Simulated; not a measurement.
# CsH: band edges against volume, part 2 of 3

How does the volume move the gap of CsH?

DFT PBEsol, scalar-relativistic, plane waves, PAW.

So far, gap on the ground-state mesh (eV): step 2 (the cell as tabulated) 2.15; step 3 (V/V0 1.06) 2.21; step 5 (smearing width 0.01 eV, V/V0 1.06) 2.21.

The database entry behind the starting cell differs from later determinations by our own check (0.1 to 0.3 % short, probably kX units), so it need not match the best structure at ambient conditions.

### Step 6. Another volume, V/V0 1.03

The next volume of the series.

The cell differs from the one that the last finished run ended in (a 4.597 → 4.553 Å, b 4.597 → 4.553 Å, c 4.597 → 4.553 Å).

File input.yaml:

```yaml
crystal:
  lattice:
    - [0.0, 3.2195664094, 3.2195664094]
    - [3.2195664094, 0.0, 3.2195664094]
    - [3.2195664094, 3.2195664094, 0.0]
  atoms:
    - { symbol: Cs, position: [0.0, 0.0, 0.0] }
    - { symbol: H, position: [0.5, 0.5, 0.5] }
kpoints:
  mp_grid: { grid: [8, 8, 8] }
hamiltonian:
  xc: pbesol
scf:
  occupations: { method: gaussian, width: 0.02 }
output:
  forces: true
  stress: true
  eigenvalues: true
  write_density: true
  write_potential: true
  elf: true
  volumetric_format: npy
```

Run with:

```sh
$ dft run input.yaml --threads 4 --pin off --max-ram 8192MiB --backend cpu --events-out ev --progress --plain --runs-dir out
```

Numbers of over 12 decimals in the logs are rounded to 6 here.

The program printed:

```text
[...]
Crystal: 2 atoms, lattice volume = 66.746 Å³
Basis set: ecut = 420 eV, 1291 PW (Γ), exchange–correlation on 64×64×64 points (8 copies of the dense FFT grid, shifted against one another)
Bands: 9, of which v1, the nominal top of the filled ones, is band 5 counted from 1 (4 counted from 0)
Symmetry: 48 space group operations
[...]
k-points: 29 of 512
[...]
Free energy (F): -5601.785784 eV
[...]
Internal energy: -5601.785784 eV  (E = F + TS)
E sigma→0 (E₀):  -5601.785784 eV
Fermi energy:    4.096588 eV
[...]
--- Stress (GPa, compression-positive) ---
       -0.748039      -0.000000       0.000000
       -0.000000      -0.748039       0.000000
        0.000000      -0.000000      -0.748039
  P = ⅓ Tr σ = -0.7480 GPa (-7.480 kbar)
--- Band table (eV; the first three rows and the last of 29) ---
[...]
[key lines of the parts left out:]
SCF converged after 6 iterations
```

Elapsed: 0.54 s, on 4 threads of Arm Neoverse V2, shared host; peak memory 0.32 GiB; 1.5 s of CPU time.

The run ends at a pressure of -0.75 GPa.

### Step 7. Bands over the whole zone, band mesh 14×14×14, V/V0 1.03

input.yaml, the sections that differ from step 6:

```yaml
kpoints:
  mp_grid: { grid: [8, 8, 8] }
  band_path:
    path:
      - [[0.0, 0.0, 0.0], [0.5, 0.0, 0.5], [0.625, 0.25, 0.625]]
      - [[0.375, 0.375, 0.75], [0.0, 0.0, 0.0], [0.5, 0.5, 0.5], [0.5, 0.25, 0.75], [0.5, 0.0, 0.5]]
    npoints: 8
scf:
  occupations: { method: gaussian, width: 0.01 }
  n_extra_bands: 8
output:
  eigenvalues: true
  boltztrap: { nscf_kmesh: [14, 14, 14] }
checkpoint:
  read: start.run
  write: ck
  compress: false
  write_wavefunctions: false
  write_every: 100000
# crystal, hamiltonian: as in step 6
```

The program printed:

```text
[...]
Crystal: 2 atoms, lattice volume = 66.746 Å³
Basis set: ecut = 420 eV, 1291 PW (Γ)
Bands: 13, of which v1, the nominal top of the filled ones, is band 5 counted from 1 (4 counted from 0)
Symmetry: 48 space group operations
[...]
k-points: 29 of 512
[...]
--- Band table (eV; the first three rows and the last of 29) ---
  k-point 0: bands = [... 1 lower, -4.8979, -4.8979, -4.8979, 1.2913, 8.1459, 8.1459, 8.1459, 8.7158, ... 4 higher]
  k-point 1: bands = [... 1 lower, -5.0279, -4.9109, -4.9109, 1.5228, 7.6198, 8.2506, 8.2506, 8.5452, ... 4 higher]
  k-point 2: bands = [... 1 lower, -5.3158, -4.9419, -4.9419, 2.0843, 6.5302, 8.1642, 8.1642, 8.7170, ... 4 higher]
  k-point 28: bands = [... 1 lower, -5.3648, -5.3648, -5.1901, 2.3223, 7.0792, 7.0792, 8.0597, 11.1861, ... 4 higher]
[key lines of the parts left out:]
SCF converged after 2 iterations
Free energy (F): -5601.785785 eV
Fermi energy:    4.096589 eV
```

Run time: 1.2 s. Hardware: 4 threads; peak memory 0.3 GiB; 3.9 s of CPU time.

### Step 8. Curvature at the band edges, V/V0 1.03

input.yaml, the sections that differ from step 7:

```yaml
kpoints:
  mp_grid: { grid: [8, 8, 8] }
output:
  eigenvalues: true
  eigenstates:
    kpoints:
      - [0.0, 0.0, -0.5]
      - [0.0, 0.004099279, -0.495900721]
      - [0.004099279, 0.0, -0.495900721]
      - [0.004099279, 0.004099279, -0.5]
      - [0.002898628, 0.002898628, -0.494202744]
      - [-0.002898628, 0.002898628, -0.5]
      - [0.002898628, 0.005797256, -0.497101372]
      - [-0.002898628, 0.0, -0.497101372]
      [... 151 more points cut here ...]
# crystal, hamiltonian, scf, checkpoint: as in step 7
```

The program printed:

```text
[...]
Crystal: 2 atoms, lattice volume = 66.746 Å³
Basis set: ecut = 420 eV, 1291 PW (Γ)
Bands: 13, of which v1, the nominal top of the filled ones, is band 5 counted from 1 (4 counted from 0)
Symmetry: 48 space group operations
[...]
k-points: 29 of 512
[...]
--- Band table (eV; the first three rows and the last of 29) ---
  k-point 0: bands = [... 1 lower, -4.8979, -4.8979, -4.8979, 1.2913, 8.1459, 8.1459, 8.1459, 8.7158, ... 4 higher]
  k-point 1: bands = [... 1 lower, -5.0279, -4.9109, -4.9109, 1.5228, 7.6198, 8.2506, 8.2506, 8.5452, ... 4 higher]
  k-point 2: bands = [... 1 lower, -5.3158, -4.9419, -4.9419, 2.0843, 6.5302, 8.1642, 8.1642, 8.7170, ... 4 higher]
  k-point 28: bands = [... 1 lower, -5.3648, -5.3648, -5.1901, 2.3223, 7.0792, 7.0792, 8.0597, 11.1861, ... 4 higher]
[key lines of the parts left out:]
SCF converged after 2 iterations
Free energy (F): -5601.785785 eV
Fermi energy:    4.096589 eV
```

The job ended after 1.2 s (4 threads; peak memory 0.32 GiB).

Principal masses from central differences at 0.008 and 0.03 1/Å; none where several bands meet, where no mass tensor could be fitted or where the gap at the point is too small for a parabola. Band extrema:

| band | point | k1 | k2 | k3 | valleys in the zone | degeneracy | E - E_VBM (eV) | direct gap there (eV) | m1 (m_e) | m2 (m_e) | m3 (m_e) | DOS mass of one valley (m_e) | conductivity mass (m_e) | non-parabolicity (1/eV) |
| --- | --- | --- | --- | --- | --- | --- | --- | --- | --- | --- | --- | --- | --- | --- |
| conduction | L | 0 | 0 | -0.5 | 4 | 1 | 2.183 | 2.183 | 0.37 | 0.515 | 0.515 | 0.461 | 0.455 | - |
| conduction | X | 0 | -0.5 | -0.5 | 3 | 1 | 3.115 | 4.21 | 0.84 | 0.84 | 1.2 | 0.946 | 0.933 | - |
| valence | L | 0 | 0 | -0.5 | 4 | 1 | 0 | 2.183 | 0.475 | 0.932 | 0.932 | 0.744 | 0.706 | - |

At V/V0 = 1.03 the gap is 2.18 eV, from L to L, against 2.21 eV (L to L) at 1.06.

### Step 9. Another volume, V/V0 0.97

The next volume of the series.

The cell differs from the one that the last finished run ended in (a 4.553 → 4.463 Å, b 4.553 → 4.463 Å, c 4.553 → 4.463 Å).

File input.yaml:

```yaml
crystal:
  lattice:
    - [0.0, 3.155795778, 3.155795778]
    - [3.155795778, 0.0, 3.155795778]
    - [3.155795778, 3.155795778, 0.0]
  atoms:
    - { symbol: Cs, position: [0.0, 0.0, 0.0] }
    - { symbol: H, position: [0.5, 0.5, 0.5] }
kpoints:
  mp_grid: { grid: [8, 8, 8] }
hamiltonian:
  xc: pbesol
scf:
  occupations: { method: gaussian, width: 0.02 }
output:
  forces: true
  stress: true
  eigenvalues: true
```

The program printed:

```text
[...]
Crystal: 2 atoms, lattice volume = 62.857 Å³
Basis set: ecut = 420 eV, 1243 PW (Γ), exchange–correlation on 60×60×60 points (8 copies of the dense FFT grid, shifted against one another)
Bands: 9, of which v1, the nominal top of the filled ones, is band 5 counted from 1 (4 counted from 0)
Symmetry: 48 space group operations
[...]
k-points: 29 of 512
[...]
Free energy (F): -5601.798342 eV
[...]
Internal energy: -5601.798342 eV  (E = F + TS)
E sigma→0 (E₀):  -5601.798342 eV
Fermi energy:    4.528966 eV
[...]
--- Stress (GPa, compression-positive) ---
       -0.262173       0.000000       0.000000
        0.000000      -0.262173       0.000000
        0.000000      -0.000000      -0.262173
  P = ⅓ Tr σ = -0.2622 GPa (-2.622 kbar)
--- Band table (eV; the first three rows and the last of 29) ---
[...]
[key lines of the parts left out:]
SCF converged after 6 iterations
```

Elapsed: 0.44 s, on 4 threads; peak memory 0.31 GiB; 1.2 s of CPU time.

The run ends at a pressure of -0.26 GPa.

### Step 10. Bands over the whole zone, band mesh 14×14×14, V/V0 0.97

input.yaml, the sections that differ from step 9:

```yaml
kpoints:
  mp_grid: { grid: [8, 8, 8] }
  band_path:
    path:
      - [[0.0, 0.0, 0.0], [0.5, 0.0, 0.5], [0.625, 0.25, 0.625]]
      - [[0.375, 0.375, 0.75], [0.0, 0.0, 0.0], [0.5, 0.5, 0.5], [0.5, 0.25, 0.75], [0.5, 0.0, 0.5]]
    npoints: 8
scf:
  occupations: { method: gaussian, width: 0.01 }
  n_extra_bands: 8
output:
  eigenvalues: true
  boltztrap: { nscf_kmesh: [14, 14, 14] }
checkpoint:
  read: start.run
  write: ck
  compress: false
  write_wavefunctions: false
  write_every: 100000
# crystal, hamiltonian: as in step 9
```

The program printed:

```text
[...]
Crystal: 2 atoms, lattice volume = 62.857 Å³
Basis set: ecut = 420 eV, 1243 PW (Γ)
Bands: 13, of which v1, the nominal top of the filled ones, is band 5 counted from 1 (4 counted from 0)
Symmetry: 48 space group operations
[...]
k-points: 29 of 512
[...]
--- Band table (eV; the first three rows and the last of 29) ---
  k-point 0: bands = [... 1 lower, -4.3859, -4.3859, -4.3859, 1.6326, 8.6103, 8.6103, 8.6103, 9.3961, ... 4 higher]
  k-point 1: bands = [... 1 lower, -4.5433, -4.4012, -4.4012, 1.8885, 8.0823, 8.7223, 8.7223, 9.1650, ... 4 higher]
  k-point 2: bands = [... 1 lower, -4.8874, -4.4376, -4.4376, 2.4972, 6.9741, 8.6325, 8.6325, 9.2977, ... 4 higher]
  k-point 28: bands = [... 1 lower, -4.9400, -4.9400, -4.7361, 2.6815, 7.5663, 7.5663, 8.5732, 11.9092, ... 4 higher]
[key lines of the parts left out:]
SCF converged after 2 iterations
Free energy (F): -5601.798345 eV
Fermi energy:    4.528975 eV
```

It took 1.1 s on 4 threads; peak memory 0.3 GiB.

### Step 11. Curvature at the band edges, V/V0 0.97

input.yaml, the sections that differ from step 10:

```yaml
kpoints:
  mp_grid: { grid: [8, 8, 8] }
output:
  eigenvalues: true
  eigenstates:
    kpoints:
      - [0.0, 0.0, -0.5]
      - [0.0, 0.004018084, -0.495981916]
      - [0.004018084, 0.0, -0.495981916]
      - [0.004018084, 0.004018084, -0.5]
      - [0.002841214, 0.002841214, -0.494317571]
      - [-0.002841214, 0.002841214, -0.5]
      - [0.002841214, 0.005682429, -0.497158786]
      - [-0.002841214, 0.0, -0.497158786]
      [... 151 more points cut here ...]
# crystal, hamiltonian, scf, checkpoint: as in step 10
```

The program printed:

```text
[...]
Crystal: 2 atoms, lattice volume = 62.857 Å³
Basis set: ecut = 420 eV, 1243 PW (Γ)
Bands: 13, of which v1, the nominal top of the filled ones, is band 5 counted from 1 (4 counted from 0)
Symmetry: 48 space group operations
[...]
k-points: 29 of 512
[...]
--- Band table (eV; the first three rows and the last of 29) ---
  k-point 0: bands = [... 1 lower, -4.3859, -4.3859, -4.3859, 1.6326, 8.6103, 8.6103, 8.6103, 9.3961, ... 4 higher]
  k-point 1: bands = [... 1 lower, -4.5433, -4.4012, -4.4012, 1.8885, 8.0823, 8.7223, 8.7223, 9.1650, ... 4 higher]
  k-point 2: bands = [... 1 lower, -4.8874, -4.4376, -4.4376, 2.4972, 6.9741, 8.6325, 8.6325, 9.2977, ... 4 higher]
  k-point 28: bands = [... 1 lower, -4.9400, -4.9400, -4.7361, 2.6815, 7.5663, 7.5663, 8.5732, 11.9092, ... 4 higher]
[key lines of the parts left out:]
SCF converged after 2 iterations
Free energy (F): -5601.798345 eV
Fermi energy:    4.528975 eV
```

It took 1.2 s on 4 threads; peak memory 0.32 GiB; 4.1 s of CPU time.

Principal masses from central differences at 0.008 and 0.03 1/Å; none where several bands meet, where no mass tensor could be fitted or where the gap at the point is too small for a parabola. Band extrema:

| band | point | k1 | k2 | k3 | valleys in the zone | degeneracy | E - E_VBM (eV) | direct gap there (eV) | m1 (m_e) | m2 (m_e) | m3 (m_e) | DOS mass of one valley (m_e) | conductivity mass (m_e) | non-parabolicity (1/eV) |
| --- | --- | --- | --- | --- | --- | --- | --- | --- | --- | --- | --- | --- | --- | --- |
| conduction | L | 0 | 0 | -0.5 | 4 | 1 | 2.106 | 2.106 | 0.364 | 0.498 | 0.498 | 0.448 | 0.443 | - |
| conduction | X | 0 | -0.5 | -0.5 | 3 | 1 | 2.994 | 4.257 | 0.763 | 0.763 | 1.19 | 0.886 | 0.867 | - |
| valence | L | 0 | 0 | -0.5 | 4 | 1 | 0 | 2.106 | 0.461 | 0.814 | 0.814 | 0.674 | 0.649 | - |

At V/V0 = 0.97 the gap is 2.11 eV, from L to L, against 2.18 eV (L to L) at 1.03.

### Step 12. Another volume, V/V0 0.94

The next volume of the series.

The cell differs from the one that the last finished run ended in (a 4.463 → 4.416 Å, b 4.463 → 4.416 Å, c 4.463 → 4.416 Å).

File input.yaml:

```yaml
crystal:
  lattice:
    - [0.0, 3.1229205146, 3.1229205146]
    - [3.1229205146, 0.0, 3.1229205146]
    - [3.1229205146, 3.1229205146, 0.0]
  atoms:
    - { symbol: Cs, position: [0.0, 0.0, 0.0] }
    - { symbol: H, position: [0.5, 0.5, 0.5] }
kpoints:
  mp_grid: { grid: [8, 8, 8] }
hamiltonian:
  xc: pbesol
scf:
  occupations: { method: gaussian, width: 0.02 }
output:
  forces: true
  stress: true
  eigenvalues: true
```

The program printed:

```text
[...]
Crystal: 2 atoms, lattice volume = 60.913 Å³
Basis set: ecut = 420 eV, 1243 PW (Γ), exchange–correlation on 60×60×60 points (8 copies of the dense FFT grid, shifted against one another)
Bands: 9, of which v1, the nominal top of the filled ones, is band 5 counted from 1 (4 counted from 0)
Symmetry: 48 space group operations
[...]
k-points: 29 of 512
[...]
Free energy (F): -5601.799738 eV
[...]
Internal energy: -5601.799738 eV  (E = F + TS)
E sigma→0 (E₀):  -5601.799738 eV
Fermi energy:    4.767545 eV
[...]
--- Stress (GPa, compression-positive) ---
        0.040935       0.000000       0.000000
        0.000000       0.040935       0.000000
       -0.000000       0.000000       0.040935
  P = ⅓ Tr σ = 0.0409 GPa (0.409 kbar)
--- Band table (eV; the first three rows and the last of 29) ---
[...]
[key lines of the parts left out:]
SCF converged after 6 iterations
```

Run time: 0.44 s. Hardware: 4 threads; peak memory 0.31 GiB.

The run ends at a pressure of 0.04 GPa.

### Step 13. Band mesh and path, band mesh 14×14×14, V/V0 0.94

input.yaml, the sections that differ from step 12:

```yaml
kpoints:
  mp_grid: { grid: [8, 8, 8] }
  band_path:
    path:
      - [[0.0, 0.0, 0.0], [0.5, 0.0, 0.5], [0.625, 0.25, 0.625]]
      - [[0.375, 0.375, 0.75], [0.0, 0.0, 0.0], [0.5, 0.5, 0.5], [0.5, 0.25, 0.75], [0.5, 0.0, 0.5]]
    npoints: 8
scf:
  occupations: { method: gaussian, width: 0.01 }
  n_extra_bands: 8
output:
  eigenvalues: true
  boltztrap: { nscf_kmesh: [14, 14, 14] }
checkpoint:
  read: start.run
  write: ck
  compress: false
  write_wavefunctions: false
  write_every: 100000
# crystal, hamiltonian: as in step 12
```

The program printed:

```text
[...]
Crystal: 2 atoms, lattice volume = 60.913 Å³
Basis set: ecut = 420 eV, 1243 PW (Γ)
Bands: 13, of which v1, the nominal top of the filled ones, is band 5 counted from 1 (4 counted from 0)
Symmetry: 48 space group operations
[...]
k-points: 29 of 512
[...]
--- Band table (eV; the first three rows and the last of 29) ---
  k-point 0: bands = [... 1 lower, -4.1067, -4.1067, -4.1067, 1.8240, 8.8629, 8.8629, 8.8629, 9.7675, ... 4 higher]
  k-point 1: bands = [... 1 lower, -4.2806, -4.1234, -4.1234, 2.0940, 8.3317, 8.9790, 8.9790, 9.5038, ... 4 higher]
  k-point 2: bands = [... 1 lower, -4.6575, -4.1631, -4.1631, 2.7286, 7.2152, 8.8874, 8.8874, 9.6135, ... 4 higher]
  k-point 28: bands = [... 1 lower, -4.7119, -4.7119, -4.4914, 2.8802, 7.8329, 7.8329, 8.8524, 12.3039, ... 4 higher]
[key lines of the parts left out:]
SCF converged after 2 iterations
Free energy (F): -5601.799740 eV
Fermi energy:    4.767549 eV
```

The job ended after 1.1 s (4 threads; peak memory 0.3 GiB).

The electronic bands at the labelled points (eV, zero at the Fermi level of the run; v1 is the highest filled band, c1 the lowest empty one):

| point | v1 | c1 | c2 | c3 | c4 |
| --- | --- | --- | --- | --- | --- |
| Γ | -2.94 | 4.09 | 4.09 | 4.09 | 5.00 |
| halfway | -2.13 | 2.68 | 3.22 | 4.99 | 4.99 |
| X | -2.39 | 1.89 | 4.69 | 7.17 | 7.17 |
| halfway | -2.26 | 2.04 | 4.40 | 6.14 | 6.16 |
| U | -1.94 | 2.25 | 3.81 | 5.20 | 5.70 |
| jump to K | -1.94 | 2.25 | 3.81 | 5.20 | 5.70 |
| halfway | -1.81 | 2.50 | 3.02 | 4.38 | 4.94 |
| Γ | -2.94 | 4.09 | 4.09 | 4.09 | 5.00 |
| halfway | -2.04 | 2.45 | 4.12 | 4.12 | 4.85 |
| L | -1.03 | 1.03 | 3.61 | 3.61 | 6.18 |
| halfway | -1.50 | 1.87 | 3.40 | 4.27 | 6.42 |
| W | -1.89 | 3.06 | 3.06 | 4.08 | 7.54 |
| halfway | -2.15 | 2.21 | 4.12 | 5.06 | 7.38 |
| X | -2.39 | 1.89 | 4.69 | 7.17 | 7.17 |

The electronic bands as a text plot (rows in eV, shown from -2.9 to 5.5 only):

```
    5.3 |       ++       ++   ++   ++      +
    5.0 |+    ++                +  ++++++   +++              +
    4.6 | +  +       ++    +     ++      +++           +       ++
    4.3 |++++      ++  ++   +++++  ++++++++++         + ++ ++++
    3.9 | +       +      ++        +++  +    +++    ++    +
    3.6 |  +++  ++         +       ++    ++     +++++++     +
    3.2 |    +++            ++   ++                    +++++
    2.9 |                     +++          +             + +
    2.5 |     ++++              +           +           +   +
    2.2 |         +    +++++++++                       +     ++
    1.8 |          ++++                      ++       +        ++
    1.5 |                                      +     +
    1.1 |                                       +++++
    0.7 |
    0.4 |
    0.0 |
   -0.3 |
   -0.7 |
   -1.0 |                                       *****
   -1.4 |                   **                 *     **
   -1.7 |                  *  ***            **        ****
   -2.1 |     *****     ***      **         *              ***
   -2.4 |    *     *****           **      *                  ***
   -2.8 |****                        ******
         Γ           X  U|K            Γ         L        W     X
```

On this path the gap is direct, 2.06 eV, with the valence top at L and the conduction bottom at L.

### Step 14. Effective masses, V/V0 0.94

input.yaml, the sections that differ from step 13:

```yaml
kpoints:
  mp_grid: { grid: [8, 8, 8] }
output:
  eigenvalues: true
  eigenstates:
    kpoints:
      - [0.0, 0.0, -0.5]
      - [0.0, 0.003976226, -0.496023774]
      - [0.003976226, 0.0, -0.496023774]
      - [0.003976226, 0.003976226, -0.5]
      - [0.002811616, 0.002811616, -0.494376767]
      - [-0.002811616, 0.002811616, -0.5]
      - [0.002811616, 0.005623233, -0.497188384]
      - [-0.002811616, 0.0, -0.497188384]
      [... 151 more points cut here ...]
# crystal, hamiltonian, scf, checkpoint: as in step 13
```

The program printed:

```text
[...]
Crystal: 2 atoms, lattice volume = 60.913 Å³
Basis set: ecut = 420 eV, 1243 PW (Γ)
Bands: 13, of which v1, the nominal top of the filled ones, is band 5 counted from 1 (4 counted from 0)
Symmetry: 48 space group operations
[...]
k-points: 29 of 512
[...]
--- Band table (eV; the first three rows and the last of 29) ---
  k-point 0: bands = [... 1 lower, -4.1067, -4.1067, -4.1067, 1.8240, 8.8629, 8.8629, 8.8629, 9.7675, ... 4 higher]
  k-point 1: bands = [... 1 lower, -4.2806, -4.1234, -4.1234, 2.0940, 8.3317, 8.9790, 8.9790, 9.5038, ... 4 higher]
  k-point 2: bands = [... 1 lower, -4.6575, -4.1631, -4.1631, 2.7286, 7.2152, 8.8874, 8.8874, 9.6135, ... 4 higher]
  k-point 28: bands = [... 1 lower, -4.7119, -4.7119, -4.4914, 2.8802, 7.8329, 7.8329, 8.8524, 12.3039, ... 4 higher]
[key lines of the parts left out:]
SCF converged after 2 iterations
Free energy (F): -5601.799740 eV
Fermi energy:    4.767549 eV
```

The job ended after 1.2 s (4 threads; peak memory 0.31 GiB; 4 s of CPU time).

Principal masses from central differences at 0.008 and 0.03 1/Å; none where several bands meet, where no mass tensor could be fitted or where the gap at the point is too small for a parabola. Band extrema:

| band | point | k1 | k2 | k3 | valleys in the zone | degeneracy | E - E_VBM (eV) | direct gap there (eV) | m1 (m_e) | m2 (m_e) | m3 (m_e) | DOS mass of one valley (m_e) | conductivity mass (m_e) | non-parabolicity (1/eV) |
| --- | --- | --- | --- | --- | --- | --- | --- | --- | --- | --- | --- | --- | --- | --- |
| conduction | L | 0 | 0 | -0.5 | 4 | 1 | 2.059 | 2.059 | 0.361 | 0.488 | 0.488 | 0.441 | 0.437 | - |
| conduction | X | 0 | -0.5 | -0.5 | 3 | 1 | 2.922 | 4.281 | 0.728 | 0.728 | 1.19 | 0.857 | 0.836 | - |
| valence | L | 0 | 0 | -0.5 | 4 | 1 | 0 | 2.059 | 0.454 | 0.764 | 0.764 | 0.642 | 0.622 | - |

At V/V0 = 0.94 the gap is 2.06 eV, from L to L, against 2.11 eV (L to L) at 0.97.

(Continued in part 3 of 3.)

[Launcher and loader lines and one remark on files are left out of these logs.]

[Logs are printed without paths, hosts, clocks, repeated set-up lines and the standing remarks that a program may print on its own settings, such as how far it seeks lower states.]

[Hosts, paths, dates, database ids (printed as entryN), source tags and the programs' standing remarks are cut or masked in the printed files.]
